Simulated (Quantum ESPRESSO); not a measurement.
# Cl K edge of the forms of AgCl

How far does the Cl K near-edge structure depend on which form of AgCl is probed?

Each spectrum comes from a core-hole supercell calculation (Quantum ESPRESSO XSpectra, PBEsol, excited-electron core hole (neutral cell), supercells with 5.4 to 5.9 Å between holes, Lorentzian half width 0.4 eV up to 4 eV, rising linearly to 1.75 eV at 25 eV (folded afterwards from narrower runs)). Logs are left out.

**1. The absorbers**

| crystal | absorber's surroundings | own zero (eV) | rising edge (eV) | first and strongest maxima up to 24 eV above its own zero, eV (height) |
| --- | --- | --- | --- | --- |
| AgCl (Cmcm) | 4 Ag at 2.73 Å, 1 Ag at 2.91 Å and 2 Ag at 3.24 Å (7-fold, site symmetry m2m) | 2813.4 | 2813.4 | 0.5 eV (0.97), 5.5 eV (1.97) and 16.2 eV (1.25) |
| AgCl (Pm-3m) | 8 Ag at 2.97 Å (cubic, site symmetry m-3m) | 2813.0 | 2812.9 | 0.8 eV (1.34), 4.0 eV (1.63), 8.0 eV (1.03) and 18.3 eV (1.44) |

Volume per atom: 20.40 Å³ (Cmcm) and 20.25 Å³ (Pm-3m).

The rising edge is the photon energy at which the scaled intensity first reaches 0.6 (total-energy differences, less 17.9 eV, the free-atom term for the hole's spin); it carries a common error. In the free atom PBEsol prices this hole about 5 eV below PBE, which is itself good to a few eV.

**2. The spectra**

Energy from 2813.0 eV, the lowest zero; each curve has a mean of 1 over its first 20 eV:

| E (eV) | AgCl Cmcm | AgCl Pm-3m |
| --- | --- | --- |
| -2.00 | 0.08 | 0.09 |
| -1.25 | 0.10 | 0.14 |
| -0.50 | 0.17 | 0.30 |
| 0.25 | 0.52 | 0.97 |
| 1.00 | 0.97 | 1.24 |
| 1.75 | 0.77 | 0.61 |
| 2.50 | 0.78 | 0.64 |
| 3.25 | 0.79 | 1.18 |
| 4.00 | 1.22 | 1.62 |
| 4.75 | 1.63 | 1.17 |
| 5.50 | 1.90 | 0.93 |
| 6.25 | 1.85 | 0.94 |
| 7.00 | 1.13 | 0.77 |
| 7.75 | 0.66 | 1.01 |
| 8.50 | 0.52 | 0.95 |
| 9.25 | 0.52 | 0.84 |
| 10.00 | 0.56 | 0.81 |
| 10.75 | 0.62 | 0.88 |
| 11.50 | 0.67 | 0.87 |
| 12.25 | 0.71 | 0.87 |
| 13.00 | 0.76 | 0.78 |
| 13.75 | 0.85 | 0.71 |
| 14.50 | 0.99 | 0.74 |
| 15.25 | 1.13 | 0.85 |
| 16.00 | 1.23 | 1.01 |
| 16.75 | 1.25 | 1.17 |
| 17.50 | 1.22 | 1.35 |
| 18.25 | 1.17 | 1.44 |
| 19.00 | 1.15 | 1.39 |
| 19.75 | 1.13 | 1.32 |
| 20.50 | 1.10 | 1.29 |
| 21.25 | 1.07 | 1.28 |
| 22.00 | 1.04 | 1.27 |
| 22.75 | 1.03 | 1.25 |
| 23.50 | 1.05 | 1.20 |
| 24.25 | 1.08 | 1.11 |
| 25.00 | 1.12 | 1.02 |
| 25.75 | 1.17 | 0.96 |
| 26.50 | 1.20 | 0.93 |
| 27.25 | 1.19 | 0.94 |
| 28.00 | 1.15 | 0.95 |
| 28.75 | 1.10 | 0.97 |
| 29.50 | 1.06 | 0.99 |
| 30.25 | 1.04 | 1.01 |
| 31.00 | 1.03 | 1.02 |
| 31.75 | 1.03 | 1.02 |

**3. Reading**

After the best relative shift (up to 4 eV allowed) the shapes differ by 30 % r.m.s. (of the curve's own r.m.s. level). Between 0 and 20 eV on the axis shown, they part most near 5.8 eV, where AgCl (Cmcm) is higher by 1.0. The rising edges span 0.5 eV, lowest for AgCl (Pm-3m). The computed edges of the forms differ. How much of a difference is left by the finite cells wasn't tested for these crystals. A K edge sees empty p states on the absorber.

 Lifetime broadening is put in by hand, and intensities beyond about 20 eV depend on it. No gap over 0.35 eV is found on the unit cell's mesh (right for a metal, a fault of the functional for a small-gap or correlated insulator) in AgCl (Cmcm). All cells keep the holes under 6.5 Å apart, so shapes are probably not fully converged. The structures are entries of the Materials Project (computed), used as given.

Wall times in the study that this comes from, which may hold more runs than are used here (PBEsol, AgCl), on shared hosts:

| program | run | atoms | k-mesh | cutoff | core hole | hardware | runs | wall time |
| --- | --- | --- | --- | --- | --- | --- | --- | --- |
| Quantum ESPRESSO's pw.x | SCF | 2 | 8×8×8 | 51 Ry | – | 4 MPI ranks of Intel Xeon 6975P-C (Granite Rapids) | 1 | 3.4 s |
| Quantum ESPRESSO's pw.x | SCF | 8 | 5×5×5 | 51 Ry | – | 4 MPI ranks of Intel Xeon 6975P-C (Granite Rapids) | 1 | 19 s |
| Quantum ESPRESSO's ld1.x | pseudopotential | 8 | – | – | XCH | 1 thread of Intel Xeon 6975P-C (Granite Rapids) | 1 | 0.83 s |
| Quantum ESPRESSO's pw.x | SCF | 8 | 5×5×5 | 51 Ry | XCH | 4 MPI ranks of Intel Xeon 6975P-C (Granite Rapids) | 1 | 16 s |
| Quantum ESPRESSO's xspectra.x | absorption spectrum | 8 | 6×6×6 | 51 Ry | XCH | 4 MPI ranks of Intel Xeon 6975P-C (Granite Rapids) | 1 | 76 s |
| Quantum ESPRESSO's pw.x | SCF | 4 | 8×8×7 | 51 Ry | – | 4 MPI ranks of Intel Xeon Platinum 8488C (Sapphire Rapids) | 1 | 27 s |
| Quantum ESPRESSO's pw.x | SCF | 8 | 5×5×5 | 51 Ry | – | 4 MPI ranks of Intel Xeon Platinum 8488C (Sapphire Rapids) | 1 | 79 s |
| Quantum ESPRESSO's ld1.x | pseudopotential | 8 | – | – | XCH | 1 thread of Intel Xeon Platinum 8488C (Sapphire Rapids) | 1 | 0.79 s |
| Quantum ESPRESSO's pw.x | SCF | 8 | 5×5×5 | 51 Ry | XCH | 4 MPI ranks of Intel Xeon Platinum 8488C (Sapphire Rapids) | 2 | 49 to 50 s each |
| Quantum ESPRESSO's xspectra.x | absorption spectrum | 8 | 6×6×6 | 51 Ry | XCH | 4 MPI ranks of Intel Xeon Platinum 8488C (Sapphire Rapids) | 1 | 4.9 min |

Each time is that of one step. Some steps read the files of earlier runs, which need not all be listed here.

[Hosts, paths, dates, database ids (printed as entryN), source tags and the programs' standing remarks are cut or masked in the printed files.]

[This study's Quantum ESPRESSO runs used version 7.5.]
